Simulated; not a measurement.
## KSrYWO6 (F-43m): band gap by G0W0 on PBE

How far does one-shot GW move the PBE gap of KSrYWO6 (F-43m)?

Main program and level: unnamed code; PBE, then G0W0 on it, plane waves, PAW.

## 1. The starting structure

The structure is cubic, space group F-43m (No. 216). The conventional cell has a = 8.387 Å, b = 8.387 Å, c = 8.387 Å, α = 90.00°, β = 90.00°, γ = 90.00°. K has 12 O at 2.97 Å nearest. Sr has 12 O at 2.97 Å nearest. Nearest to Y lie 6 O at 2.24 Å. Nearest to W lie 6 O at 1.95 Å. O has 1 W at 1.95 Å and 1 Y at 2.24 Å and 2 K at 2.97 Å and 2 Sr at 2.97 Å nearest. Farther neighbours and most contacts between anions are not listed.

Structure file:

```cif
data_structure
_symmetry_space_group_name_H-M 'P 1'
_symmetry_Int_Tables_number 1
_cell_length_a 5.9305
_cell_length_b 5.9305
_cell_length_c 5.9305
_cell_angle_alpha 60.000
_cell_angle_beta 60.000
_cell_angle_gamma 60.000
_cell_volume 147.49
loop_
_atom_site_label
_atom_site_type_symbol
_atom_site_fract_x
_atom_site_fract_y
_atom_site_fract_z
_atom_site_occupancy
K1 K 0.25000 0.25000 0.25000 1
Sr2 Sr 0.75000 0.75000 0.75000 1
Y3 Y 0.50000 0.50000 0.50000 1
W4 W 0.00000 0.00000 0.00000 1
O5 O 0.76724 0.23276 0.23276 1
O6 O 0.23276 0.76724 0.76724 1
O7 O 0.76724 0.76724 0.23276 1
O8 O 0.23276 0.23276 0.76724 1
O9 O 0.23276 0.76724 0.23276 1
O10 O 0.76724 0.23276 0.76724 1
```

The cell and positions are those that the Materials Project relaxed with its own functionals (PBE, PBE+U or r2SCAN), kept fixed. At the settings of the band run the largest force is still 0.43 eV/Å. Spin-orbit coupling is left out unless a step names it.

## 2. The PBE band structure

Levels along a band path, at the cheap level, show where the edges lie and whether the meshes to come will hold them.

This step: DFT, PBE, plane waves, PAW; PAW set soft_1.

Input file input.yaml:

```yaml
crystal:
  lattice:
    - [0.0, 4.19349146, 4.19349146]
    - [4.19349146, 0.0, 4.19349146]
    - [4.19349146, 4.19349146, 0.0]
  atoms:
    - { symbol: K, position: [0.25, 0.25, 0.25] }
    - { symbol: Sr, position: [0.75, 0.75, 0.75] }
    - { symbol: "Y", position: [0.5, 0.5, 0.5] }
    - { symbol: W, position: [0.0, 0.0, 0.0] }
    - { symbol: O, position: [0.76724227, 0.23275773, 0.23275773] }
    - { symbol: O, position: [0.23275773, 0.76724227, 0.76724227] }
    - { symbol: O, position: [0.76724227, 0.76724227, 0.23275773] }
    - { symbol: O, position: [0.23275773, 0.23275773, 0.76724227] }
    - { symbol: O, position: [0.23275773, 0.76724227, 0.23275773] }
    - { symbol: O, position: [0.76724227, 0.23275773, 0.76724227] }
kpoints:
  mp_grid: { grid: [6, 6, 6] }
  band_path:
    path:
      - [[0.0, 0.0, 0.0], [-0.5, -0.5, 0.0], [-0.375, -0.375, 0.25]]
      - [[-0.375, 0.0, 0.375], [0.0, 0.0, 0.0], [0.0, 0.0, 0.5], [-0.5, -0.25, 0.25], [-0.5, -0.5, 0.0]]
    npoints: 10
hamiltonian:
  xc: pbe
  pseudopotentials: { kind: paw, paw: { folder: soft_1 } }
scf:
  occupations: { method: fermi_dirac, width: 0.02 }
  n_extra_bands: 7
output:
  eigenvalues: true
  forces: true
  stress: true
  write_density: true
  write_potential: true
  elf: true
  volumetric_format: npy
```

On the command line:

```bash
dft run input.yaml --threads 2 --pin off --max-ram 92160MiB --backend cuda --events-out ev --progress --plain --runs-dir out --devices 1 --max-vram 13GiB
```

Numbers of over 12 decimals in the logs are rounded to 6 here.

What it wrote:

```text
scf.n_extra_bands = 7 over 40 filled bands (N_el = 80.0): the run solves 47 bands
GPUs: using 1 of 1 available (devices: 1).
Engine: dft, x86_64-unknown-linux-gnu
Pseudopotentials: kind: paw
Pseudopotential: K, paw, valence charge 9, recommended cutoff 420 eV (normal), soft_1/K.paw
Pseudopotential: Sr, paw, valence charge 10, recommended cutoff 420 eV (normal), soft_1/Sr.paw
Pseudopotential: Y, paw, valence charge 11, recommended cutoff 420 eV (normal), soft_1/Y.paw
Pseudopotential: W, paw, valence charge 14, recommended cutoff 420 eV (normal), soft_1/W.paw
Pseudopotential: O, paw, valence charge 6, recommended cutoff 420 eV (normal), soft_1/O.paw
Functional definition: PBE
  parameter kappa = 0.804
  parameter beta = 0.066725
  exchange = pbe_x(kappa = kappa, mu = beta*pi^2/3)
  correlation = pbe_c(beta = beta)
device memory: the entry about to start is reckoned to put 2.5 GiB on a device that reports 47.9 GiB free (of which the cap on the GPU budget leaves the run 13.0 GiB)
GPU FFT provider: cuFFT
GPU libraries: cuBLAS 13.8.2, cuFFT 12.4.0, cuSOLVER 12.3.4
Crystal: 10 atoms, lattice volume = 147.488 Å³
Basis set: ecut = 420 eV, 2891 PW (Γ), exchange–correlation on 80×80×80 points (8 copies of the dense FFT grid, shifted against one another)
Bands: 47, of which v1, the nominal top of the filled ones, is band 40 counted from 1 (39 counted from 0)
Symmetry: 24 space group operations
Space group: F-43m (ITA 216), of the structure as read, at distance tolerance 5.3e-5 Å
k-points: 16 of 216 (time reversal used)
Non-local potential: K, projectors of the file, l = 0: 3, l = 1: 2, l = 2: 2
Non-local potential: Sr, projectors of the file, l = 0: 3, l = 1: 2, l = 2: 2
Non-local potential: Y, projectors of the file, l = 0: 3, l = 1: 2, l = 2: 2, l = 3: 1
Non-local potential: W, projectors of the file, l = 0: 3, l = 1: 2, l = 2: 2, l = 3: 1
Non-local potential: O, projectors of the file, l = 0: 2, l = 1: 2, l = 2: 1
PAW form: soft (Blöchl's): semilocal exchange-correlation on the pseudo side does not see the compensation charge
PAW one-centre angular grid: K, 110 points (default); XC on 64 Gauss nodes
PAW one-centre angular grid: Sr, 110 points (default); XC on 64 Gauss nodes
PAW one-centre angular grid: Y, 590 points (default); XC on 64 Gauss nodes
PAW one-centre angular grid: W, 590 points (default); XC on 64 Gauss nodes
PAW one-centre angular grid: O, 110 points (default); XC on 64 Gauss nodes
Initial density: superposition of atomic densities (chi_scale 0.1, normalization cell, long waves kept (reshape's long-wave potential 0.02 eV rms))
Initial wavefunctions: pseudopotential atomic-orbital guess
GPU buffer pool allocated for 64000 grid points (all kernels)
GPU transforms: local potential and band sums: pruned to the plane-wave sphere, on 40×40×40
Functional: x = pbe(κ = 0.804, μ = 0.219515), c = pbe(β = 0.066725)
SCF iter   1: F=—  HF=-22740.215860 eV  |F-HF|=—  |Δ(HF+E_count)|=         —  Δρ=8.20e-2  dr2=2.63e1  ethr=3.10e-3  ⟨swp⟩=11.3  Hψ=3723  notcnv=0
preconditioner: auto → Resta (q_TF=auto, 2.464 Å⁻¹)  ε∞=4.1  [insulator: Δε(μ)=3.178 eV  Ē_g=14.034 eV  σ=0.020 eV  W_gap=1.00  n_scr=26 (ndim 8)  ℏωp=24.8 eV  f_vac=0.000  D(μ)=0.00/eV (n_scr^D=0)  ε∞_Penn≈4.1]
SCF iter   2: F=—  HF=-22733.868393 eV  |F-HF|=—  |Δ(HF+E_count)|=    6.35e0  Δρ=3.24e-2  dr2=1.79e0  ethr=3.10e-3  ⟨swp⟩=3.8  Hψ=1981  notcnv=0  defer=36
SCF iter   3: F=—  HF=-22733.537706 eV  |F-HF|=—  |Δ(HF+E_count)|=   3.31e-1  Δρ=1.31e-2  dr2=2.42e-1  ethr=2.24e-3  ⟨swp⟩=3.5  Hψ=1240  notcnv=0  defer=37
SCF iter   4: F=—  HF=-22733.540270 eV  |F-HF|=—  |Δ(HF+E_count)|=   2.56e-3  Δρ=5.88e-3  dr2=4.29e-2  ethr=3.02e-4  ⟨swp⟩=2.4  Hψ=1303  notcnv=0  defer=37
SCF iter   5: F=—  HF=-22733.557985 eV  |F-HF|=—  |Δ(HF+E_count)|=   1.77e-2  Δρ=1.48e-3  dr2=3.95e-3  ethr=5.36e-5  ⟨swp⟩=3.3  Hψ=1383  notcnv=0  defer=37
SCF iter   6: F=—  HF=-22733.559436 eV  |F-HF|=—  |Δ(HF+E_count)|=   1.45e-3  Δρ=5.51e-4  dr2=9.12e-4  ethr=4.94e-6  ⟨swp⟩=2.4  Hψ=1298  notcnv=0  defer=37
SCF iter   7: F=—  HF=-22733.559284 eV  |F-HF|=—  |Δ(HF+E_count)|=   1.51e-4  Δρ=9.42e-5  dr2=2.31e-5  ethr=1.14e-6  ⟨swp⟩=2.0  Hψ=807  notcnv=0  defer=37
SCF iter   8: F=—  HF=-22733.559161 eV  |F-HF|=—  |Δ(HF+E_count)|=   1.23e-4  Δρ=2.20e-5  dr2=1.14e-6  ethr=2.88e-8  ⟨swp⟩=2.2  Hψ=1184  notcnv=0  defer=37
SCF iter   9: F=-22733.559162 eV  HF=-22733.559162 eV  |F-HF|=3.31e-9  |Δ(HF+E_count)|=   1.01e-6  Δρ=5.74e-6  dr2=7.06e-8  ethr=1.25e-10  ⟨swp⟩=20.6  Hψ=8138  notcnv=0
SCF 1 converged in 9 iterations: F = -22733.559162 eV  dr2 = 7.06e-8
  greatest PAW one-centre occupation: 1.000 electrons in one spin orbital (limit 2), on the W atom at site 3 (counted from 0), in its partial waves of l = 0
device memory: the entry about to start is reckoned to put 2.0 GiB on a device that reports 59.2 GiB free (of which the cap on the GPU budget leaves the run 13.0 GiB)
NSCF: frozen V_eff on 62 k-points
SCF converged after 9 iterations
Free energy (F): -22733.559162 eV
Harris-Foulkes:  -22733.559162 eV  (|F-HF|=3.31e-9)
Internal energy: -22733.559162 eV  (E = F + TS)
E sigma→0 (E₀):  -22733.559162 eV
Fermi energy:    9.021277 eV
--- Per-component energies (eV) ---
  E_band       = -516.306723
  E_kinetic    = 2228.433858
  E_local      = -4925.749245  (includes V_loc(G=0)·N_el)
  E_nonlocal   = 558.548630
  E_hartree    = 1729.253965
  E_xc         = -1188.310537
  E_vxc        = -1307.828939  (∫ρ·V_xc dr)
  E_paw        = -15839.204262  (= ΣΔE_a)
  E_vpaw       = -528.222556  (= ΣTr[D̂ρ^β])
  E_aug_tail   = 0.004742  (compensation charges beyond the density's cutoff)
  E_ewald      = -5296.536313
  E_smearing   = -0.000000  (= −TS)
  E_closure    = 0.000000  (closes the sum)
  Σ components = -22733.559162   (vs F -22733.559162, Δ=0.00e0)
--- Forces (eV/Å), atoms counted from 1 ---
  atom   1  K     -0.00000000     0.00000000     0.00000000
  atom   2  Sr     0.00000000    -0.00000000    -0.00000000
  atom   3  Y     -0.00000000     0.00000000    -0.00000000
  atom   4  W      0.00000000     0.00000000     0.00000000
  atom   5  O     -0.43196469    -0.00000000    -0.00000000
  atom   6  O      0.43196469     0.00000000     0.00000000
  atom   7  O     -0.00000000     0.00000000     0.43196469
  atom   8  O     -0.00000000    -0.00000000    -0.43196469
  atom   9  O      0.00000000    -0.43196469    -0.00000000
  atom  10  O     -0.00000000     0.43196469     0.00000000
  max |Σ_I F_I| component: 5.55e-17 eV/Å
--- Stress (GPa, compression-positive) ---
       -3.005336       0.000000      -0.000000
       -0.000000      -3.005336       0.000000
       -0.000000       0.000000      -3.005336
  P = ⅓ Tr σ = -3.0053 GPa (-30.053 kbar)
--- Band table (eV; the first three rows and the last of 16) ---
  k-point 0: bands = [... 36 lower, 7.2305, 7.7907, 7.7907, 7.7907, 10.2938, 10.2938, 10.2938, 12.6363, ... 3 higher]
  k-point 1: bands = [... 36 lower, 7.0668, 7.6742, 7.6742, 7.7320, 10.4801, 10.5438, 10.5438, 13.0179, ... 3 higher]
  k-point 2: bands = [... 36 lower, 6.9694, 7.4269, 7.4269, 7.5891, 10.8588, 10.9990, 10.9990, 13.6572, ... 3 higher]
  k-point 15: bands = [... 36 lower, 6.7209, 6.8895, 7.0741, 7.5922, 10.6871, 11.3754, 11.6456, 14.1526, ... 3 higher]
```

The job ended after 5.8 s (1 × NVIDIA H100 80GB HBM3 (shared by 6 runs) with 2 threads of AMD EPYC 7R13 (Zen 3), shared host; peak memory 1 GiB).

Reading the cycles: dr2 is the Hartree energy of the density residual (eV), the measure of convergence; HF is the Harris–Foulkes estimate of the energy, which meets the free energy F at convergence.

This step gave:

```
pressure             : -3.005 GPa
filled bands         : 40
gap                  : 2.462 eV
valence top at       : Γ
conduction bottom at : X
least direct gap     : 2.498 eV
```

The gap is indirect, with the least direct gap 0.04 eV higher.

Electronic bands along the path, in eV, zero at the top of the highest nominally filled band:

| point | band 37 | band 38 | band 39 | band 40 | band 41 | band 42 | band 43 | band 44 |
| --- | --- | --- | --- | --- | --- | --- | --- | --- |
| Γ | -0.56 | 0.00 | 0.00 | 0.00 | 2.50 | 2.50 | 2.50 | 4.85 |
| halfway | -0.67 | -0.43 | -0.43 | -0.02 | 2.48 | 3.32 | 3.32 | 5.81 |
| X | -1.17 | -0.71 | -0.71 | -0.04 | 2.46 | 3.86 | 3.86 | 6.31 |
| halfway | -1.06 | -0.86 | -0.78 | -0.08 | 2.60 | 3.81 | 3.83 | 6.32 |
| U | -0.95 | -0.95 | -0.80 | -0.19 | 2.92 | 3.67 | 3.74 | 6.23 |
| jump to K | -0.95 | -0.95 | -0.80 | -0.19 | 2.92 | 3.67 | 3.74 | 6.23 |
| halfway | -0.79 | -0.37 | -0.32 | -0.18 | 2.96 | 3.09 | 3.25 | 5.78 |
| Γ | -0.56 | 0.00 | 0.00 | 0.00 | 2.50 | 2.50 | 2.50 | 4.85 |
| halfway | -0.85 | -0.24 | -0.24 | -0.12 | 2.88 | 2.98 | 2.98 | 5.58 |
| L | -0.73 | -0.50 | -0.50 | -0.30 | 3.27 | 3.43 | 3.43 | 5.95 |
| halfway | -0.97 | -0.75 | -0.48 | -0.34 | 3.28 | 3.35 | 3.64 | 6.10 |
| W | -1.03 | -1.02 | -0.49 | -0.35 | 3.26 | 3.27 | 3.85 | 6.37 |
| halfway | -0.97 | -0.89 | -0.81 | -0.13 | 2.73 | 3.70 | 3.86 | 6.35 |
| X | -1.17 | -0.71 | -0.71 | -0.04 | 2.46 | 3.86 | 3.86 | 6.31 |

ELF in the ac plane of the conventional cell at fractional y = 0.000, with atoms of Y and W and O within 0.2 Å of it. It is the smooth field of the valence electrons, not physical close to the nuclei.

Values, 12 rows by 16 columns, each cell a mean:
```
0.56 0.40 0.53 0.71 0.77 0.45 0.43 0.78 0.77 0.62 0.29 0.75 0.71 0.67 0.32 0.56
0.52 0.35 0.19 0.37 0.40 0.14 0.14 0.35 0.39 0.21 0.10 0.34 0.42 0.22 0.26 0.49
0.61 0.74 0.29 0.03 0.02 0.14 0.60 0.76 0.72 0.71 0.27 0.03 0.02 0.14 0.64 0.70
0.70 0.61 0.20 0.05 0.05 0.13 0.58 0.71 0.65 0.70 0.23 0.05 0.05 0.12 0.50 0.70
0.46 0.23 0.12 0.49 0.57 0.35 0.21 0.42 0.46 0.26 0.25 0.53 0.56 0.23 0.14 0.41
0.70 0.69 0.33 0.77 0.62 0.69 0.38 0.58 0.49 0.47 0.57 0.66 0.73 0.49 0.50 0.78
0.77 0.62 0.29 0.75 0.71 0.67 0.32 0.56 0.56 0.40 0.53 0.71 0.77 0.45 0.43 0.78
0.39 0.21 0.10 0.34 0.42 0.22 0.26 0.49 0.52 0.35 0.19 0.37 0.40 0.14 0.14 0.35
0.72 0.71 0.27 0.03 0.02 0.14 0.64 0.70 0.61 0.74 0.29 0.03 0.02 0.14 0.60 0.76
0.65 0.70 0.23 0.05 0.05 0.12 0.50 0.70 0.70 0.61 0.20 0.05 0.05 0.13 0.58 0.71
0.46 0.26 0.25 0.53 0.56 0.23 0.14 0.41 0.46 0.23 0.12 0.49 0.57 0.35 0.21 0.42
0.49 0.47 0.57 0.66 0.73 0.49 0.50 0.78 0.70 0.69 0.33 0.77 0.62 0.69 0.38 0.58
```
Columns run along a (8.4 Å), rows up along c (8.4 Å), edges of the conventional cell, whose origin can differ from the input's. Atoms in or near the plane, at fractional coordinates: Y at (0.50, 0.00), Y at (0.00, 0.50), W at (0.00, 0.00), W at (0.50, 0.50), O at (0.23, 0.00), O at (0.73, 0.50), O at (0.77, 0.00), O at (0.27, 0.50), O at (0.00, 0.23), O at (0.50, 0.73), O at (0.50, 0.27), O at (0.00, 0.77).

Valence density in the ac plane of the conventional cell at fractional y = 0.000, with atoms of Y and W and O within 0.2 Å of it. It is the smooth field of the valence electrons, not physical close to the nuclei.

Values in e/Å³, 12 rows by 16 columns, each cell a mean:
```
4.3 1.6 1.0 3.3 2.7 0.5 0.8 2.6 2.8 1.3 0.4 1.8 3.7 1.5 1.0 3.7
1.4 0.5 0.2 0.2 0.2 0.1 0.2 0.5 0.6 0.2 0.1 0.2 0.2 0.2 0.3 1.1
5.7 1.2 0.1 0.0 0.0 0.1 0.4 2.7 3.7 0.8 0.1 0.0 0.0 0.1 0.6 4.2
2.3 0.6 0.1 0.0 0.0 0.1 0.5 3.5 4.7 1.0 0.1 0.0 0.0 0.1 0.3 1.8
0.9 0.3 0.1 0.3 0.5 0.3 0.3 1.1 1.4 0.5 0.3 0.4 0.4 0.2 0.2 0.7
3.1 1.6 0.5 2.5 5.4 2.1 1.3 4.5 5.1 2.1 1.3 4.7 3.8 0.7 1.0 3.0
2.8 1.3 0.4 1.8 3.7 1.5 1.0 3.7 4.3 1.6 1.0 3.3 2.7 0.5 0.8 2.6
0.6 0.2 0.1 0.2 0.2 0.2 0.3 1.1 1.4 0.5 0.2 0.2 0.2 0.1 0.2 0.5
3.7 0.8 0.1 0.0 0.0 0.1 0.6 4.2 5.7 1.2 0.1 0.0 0.0 0.1 0.4 2.7
4.7 1.0 0.1 0.0 0.0 0.1 0.3 1.8 2.3 0.6 0.1 0.0 0.0 0.1 0.5 3.5
1.4 0.5 0.3 0.4 0.4 0.2 0.2 0.7 0.9 0.3 0.1 0.3 0.5 0.3 0.3 1.1
5.1 2.1 1.3 4.7 3.8 0.7 1.0 3.0 3.1 1.6 0.5 2.5 5.4 2.1 1.3 4.5
```
Columns run along a (8.4 Å), rows up along c (8.4 Å), edges of the conventional cell, whose origin can differ from the input's. Atoms in or near the plane, at fractional coordinates: Y at (0.50, 0.00), Y at (0.00, 0.50), W at (0.00, 0.00), W at (0.50, 0.50), O at (0.23, 0.00), O at (0.73, 0.50), O at (0.77, 0.00), O at (0.27, 0.50), O at (0.00, 0.23), O at (0.50, 0.73), O at (0.50, 0.27), O at (0.00, 0.77).

(Continued in part 2 of 2.)

[Paths, hosts, dates, memory and timing lines, banners, echoed tables and standing remarks are left out of the program output.]

[Logs are printed without paths, hosts, clocks, repeated set-up lines and the standing remarks that a program may print on its own settings, such as how far it seeks lower states.]

[Runs of the session that timed out or met a known fault of the program may be left out.]

[Cells called generated may have been cut or substituted from an entry of the Crystallography Open Database or the Materials Project.]

[Hosts, paths, dates, database ids (printed as entryN), source tags and the programs' standing remarks are cut or masked in the printed files.]
